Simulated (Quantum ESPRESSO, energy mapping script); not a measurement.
# CuF2 monolayer: a spin model with pencil and paper

Given the energies of a few magnetic orders of CuF2 monolayer, solve for the couplings by hand and predict the energy of an order left out.

Main program and level: Quantum ESPRESSO 7.5; LDA with U = 7.5 eV on Cu d, ortho-atomic projectors; plane waves, U on orthogonalised atomic orbitals unless named otherwise, collinear spin, no spin–orbit coupling.

## 1. Starting point

The cell holds 3 atoms: 1 Cu and 2 F. Its edges and angles: a = 3.733 Å, b = 3.733 Å, c = 15.000 Å, α = 90.0°, β = 90.0°, γ = 90.0°. It derives from CuF2. one layer cut from the bulk crystal, unrelaxed, 15 A of vacuum. Vacuum lies along c.

The cell comes from a database of computed structures, and need not be the one that the compound takes in experiment.

The potential files are GBRV's for LDA; pw.x takes the functional from them.

## 2. Two of the runs

The parallel order and one order with opposed moments, in one cell and on one mesh:

The input, pw.in:

```
&control
  calculation = 'scf'
  prefix = 'pw'
  outdir = './tmp/'
  pseudo_dir = './pseudo/'
  verbosity = 'low'
/
&system
  ibrav = 0
  nat = 6
  ntyp = 2
  ecutwfc = 45
  ecutrho = 360
  nbnd = 47
  occupations = 'smearing'
  smearing = 'fd'
  degauss = 0.00367493
  nspin = 2
  starting_magnetization(1) = 0.0526
/
&electrons
  conv_thr = 1.5e-08
  electron_maxstep = 120
  mixing_beta = 0.3
  mixing_mode = 'plain'
/
ATOMIC_SPECIES
  Cu 63.5460 Cu.upf
  F 18.9984 F.upf
CELL_PARAMETERS angstrom
  3.73279800 0.00000000 0.00000000
  0.00000000 7.46559600 0.00000000
  0.00000000 0.00000000 15.00000000
ATOMIC_POSITIONS crystal
  Cu 0.00000000 0.00000000 0.50000000
  Cu 0.00000000 0.50000000 0.50000000
  F 0.50000000 0.00000000 0.50000000
  F 0.50000000 0.50000000 0.50000000
  F 0.00000000 0.25000000 0.50000000
  F 0.00000000 0.75000000 0.50000000
K_POINTS automatic
  7 4 1 0 0 0
HUBBARD {ortho-atomic}
U Cu-3d 7.5
```

Run with:

```console
$ OMP_NUM_THREADS=1 mpirun -n 4 pw.x -nk 4 -in pw.in > pw.out
```

Output:

```text
Program PWSCF v.7.5 starts
[...]
unit-cell volume          =    2820.8944 (a.u.)^3
     number of atoms/cell      =            6
[...]
number of electrons       =        66.00
     number of Kohn-Sham states=           47
     kinetic-energy cutoff     =      45.0000  Ry
     charge density cutoff     =     360.0000  Ry
     scf convergence threshold =      1.5E-08
[...]
xc contribution           =    -112.79244069 Ry
     ewald contribution        =     574.52304787 Ry
     Hubbard energy            =       0.12491210 Ry
     total magnetization       =     2.00 Bohr mag/cell
     absolute magnetization    =     2.10 Bohr mag/cell
     convergence has been achieved in  12 iterations
=------------------------------------------------------------------------------=
   JOB DONE.
=------------------------------------------------------------------------------=
[key lines of the parts left out:]
!    total energy              =   -1001.03611615 Ry
the Fermi energy is    -4.1778 ev
```

Wall time 80 s (4 MPI ranks of Arm Neoverse V2, shared host); peak memory 2.2 GiB; 5.3 min of CPU time.

pw.in: that of step 2 with these lines changed.

```diff
@@ -10,6 +10,6 @@
   nat = 6
-  ntyp = 2
+  ntyp = 3
   ecutwfc = 45
   ecutrho = 360
-  nbnd = 47
+  nbnd = 46
   occupations = 'smearing'
@@ -19,2 +19,3 @@
   starting_magnetization(1) = 0.0526
+  starting_magnetization(2) = -0.0526
 /
@@ -27,3 +28,4 @@
 ATOMIC_SPECIES
-  Cu 63.5460 Cu.upf
+  Cu1 63.5460 Cu.upf
+  Cu2 63.5460 Cu.upf
   F 18.9984 F.upf
@@ -34,4 +36,4 @@
 ATOMIC_POSITIONS crystal
-  Cu 0.00000000 0.00000000 0.50000000
-  Cu 0.00000000 0.50000000 0.50000000
+  Cu1 0.00000000 0.00000000 0.50000000
+  Cu2 0.00000000 0.50000000 0.50000000
   F 0.50000000 0.00000000 0.50000000
@@ -43,2 +45,3 @@
 HUBBARD {ortho-atomic}
-U Cu-3d 7.5
+U Cu1-3d 7.5
+U Cu2-3d 7.5
```

Output:

```text
[banner, memory and clock lines left out]
Program PWSCF v.7.5 starts
[...]
unit-cell volume          =    2820.8944 (a.u.)^3
     number of atoms/cell      =            6
[...]
number of electrons       =        66.00
     number of Kohn-Sham states=           46
     kinetic-energy cutoff     =      45.0000  Ry
     charge density cutoff     =     360.0000  Ry
[...]
The total energy is F=E-TS. E is the sum of the following terms:
     one-electron contribution =   -2935.76626921 Ry
     hartree contribution      =    1472.85701178 Ry
     xc contribution           =    -112.79235853 Ry
     ewald contribution        =     574.52304787 Ry
     Hubbard energy            =       0.13474412 Ry
     total magnetization       =     0.00 Bohr mag/cell
     absolute magnetization    =     1.96 Bohr mag/cell
     convergence has been achieved in  15 iterations
[key lines of the parts left out:]
!    total energy              =   -1001.04382397 Ry
the Fermi energy is    -4.4269 ev
```

The job ended after 1.8 min (4 MPI ranks; peak memory 2.2 GiB).

At zero occupation width the energies are -13619.79020 and -13619.89507 eV for 2 Cu atoms, so ΔE = 1000 × (-13619.89507 − (-13619.79020)) / 2 = -52.44 meV a magnetic atom.

## 3. The orders used, and who is opposed

Each order is measured in this way from the parallel run of its own cell. n counts, for a mean magnetic atom, the neighbours of each shell whose moment is opposed.

| order | ΔE (meV) | n at 3.73 Å (of 4) | n at 5.28 Å (of 4) |
| --- | --- | --- | --- |
| compensated +− in cell A | -52.44 | 2 | 4 |
| compensated +− in cell B | -96.00 | 4 | 0 |
| uncompensated ++− in cell C | ? | 2.67 | 1.33 |

Wanted: the couplings, and ΔE of the order “uncompensated ++− in cell C”.

## 4. The equations

With E = −Σ J e·e over ordered pairs of unit vectors, an atom's energy is −Σ J (z − 2n), since each opposed neighbour turns +1 into −1. Against the parallel order, ΔE = 2 Σ n J:

- 4 J₁ + 8 J₂ = -52.44
- 8 J₁ = -96.00

Cramer's rule: the determinant of the left side is D = -64.00; with the column of each J replaced by the energies it is D₁ = 768.0 and D₂ = 35.52. So J₁ = -12 meV and J₂ = -0.555 meV.

## 5. The order left out

ΔE = 5.34 × (-12) + 2.66 × (-0.555) = -65.56 meV.

## 6. Mean-field temperature

In the lowest order (compensated +− in cell B) a spin feels the field h = 2 J₀ m with J₀ = Σ J (z − 2n) = (-12) × (-4) + (-0.555) × (4) = 45.78 meV. For classical unit spins m ≈ h/3k_BT near the transition, so k_BT = 2 J₀/3 and T = 2 × 45.78 / (3 × 0.08617) = 354 K.

## 7. What came out

* J₁, Cu–Cu at 3.73 Å: -12 meV
* J₂, Cu–Cu at 5.28 Å: -0.555 meV
* ΔE predicted for the withheld order: -65.6 meV
* ΔE of the withheld run: -67.6 meV
* mean-field temperature by hand: 354 K

What this shows: The hand solution predicts -65.56 meV and the withheld run gave -67.63 meV, a miss of 2.07 meV on a scale of 96.0 meV, so these shells carry the energies well. A least-squares fit to all 3 orders gives -12.1 and -0.571 meV. The least-squares couplings give 357 K in mean field. These couplings act within layers or chains, so the value is a scale of energy and no ordering temperature. This set was picked because its moments stay put and its equations are well conditioned; many sets are less well behaved. Shells left out of the hand model add to these values wherever the orders used reverse them, so each J is partly a sum. A fit with one more shell, at 7.47 Å, gives -12, -0.55 and -0.40 meV and 342 K in mean field.

[Logs and program files are shortened in this print: banners, set-up blocks, solver, clock and traceback lines can be left out without a mark of their own.]

[Logs are printed without paths, hosts, clocks, repeated set-up lines and the standing remarks that a program may print on its own settings, such as how far it seeks lower states.]

[Hosts, paths, dates, database ids (printed as entryN), source tags and the programs' standing remarks are cut or masked in the printed files.]

[Where a cell is said to come from a database of computed structures, the database is the Materials Project.]
